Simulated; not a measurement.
# Si2Ni (Fm-3m): in-plane stress against strain, fitted and tested on a withheld row

System: Si2Ni (Fm-3m), 2 Si and 1 Ni in the cell. From the study “Si2Ni (Fm-3m): modes against biaxial strain in the (111) plane”.

Method: DFT PBEsol, scalar-relativistic, plane waves, PAW; PAW set soft_1. Settings shared by all rows: cutoff 420 eV. The runs are without spin polarisation, although Ni often carries a moment. The PAW files were made for PBE; the program adapts parts of them to the functional of the run, but their partial waves stay those of PBE, an approximation that was not tested in this session. Only the zone centre was solved, so an instability at another wavevector cannot show here.

Stress is positive in compression; energies are extrapolated to zero smearing, and E0 is that at rest; the edges not held and the atoms are relaxed in each cell; all runs use 16×16×16 k points and Methfessel-Paxton smearing of 0.2 eV.

Results; the value marked ? is withheld:

```tsv
strain (%)	in-plane stress (GPa)
-4	11.99
-3	9.02
-2	?
-1	3.06
0	0.00
1	-2.82
2	-5.51
3	-8.18
4	-10.48
```

Choose a law, fit it, and give the withheld in-plane stress (strain = -2 %).

**Law.** Hooke's law makes the stress proportional to the strain at first, and higher-order elasticity bends the line, so a cubic is fitted; stress is positive in compression. In symbols, σ = c0 + c1 x + c2 x² + c3 x³, x in %, with in-plane stress in GPa.

**Fit.** Least squares on 8 rows gives c0 = 0.056649, c1 = -2.9268, c2 = 0.043249 and c3 = 0.0073164.

```tsv
strain (%)	computed	fit	computed − fit
-4	11.99	11.988	0.002
-3	9.02	9.029	-0.009
-1	3.06	3.019	0.041
0	0.00	0.057	-0.057
1	-2.82	-2.820	0.000
2	-5.51	-5.565	0.055
3	-8.18	-8.137	-0.043
4	-10.48	-10.490	0.010
```

The slope at zero strain gives a biaxial modulus of −100 c1 = 293 GPa in the (111) plane.

**Prediction.** At strain = -2 % the law predicts 6.025 GPa. The computed value is 6.06 GPa, 0.035 above the prediction (0.6 % of it). The row lies between fitted rows, so this is an interpolation. The miss is about equal to the rms residual of the fit, 0.035.

Wall times in the study that this comes from, which may hold more runs than are used here (PBEsol, Si2Ni, 3 atoms, cutoff 420 eV), all on 4 threads of Intel Xeon at 2.50GHz (Skylake/Cascade Lake), shared host:

| run | k-mesh | runs | wall time |
| --- | --- | --- | --- |
| cell relaxation | 14×14×14 | 1 | 40 s |
| cell relaxation | 16×16×16 | 9 | 47 to 64 s each |
| DFPT phonons | 16×16×16 | 9 | 1.7 to 2.9 min each |

[Logs are printed without paths, hosts, clocks, repeated set-up lines and the standing remarks that a program may print on its own settings, such as how far it seeks lower states.]

[Hosts, paths, dates, database ids (printed as entryN), source tags and the programs' standing remarks are cut or masked in the printed files.]
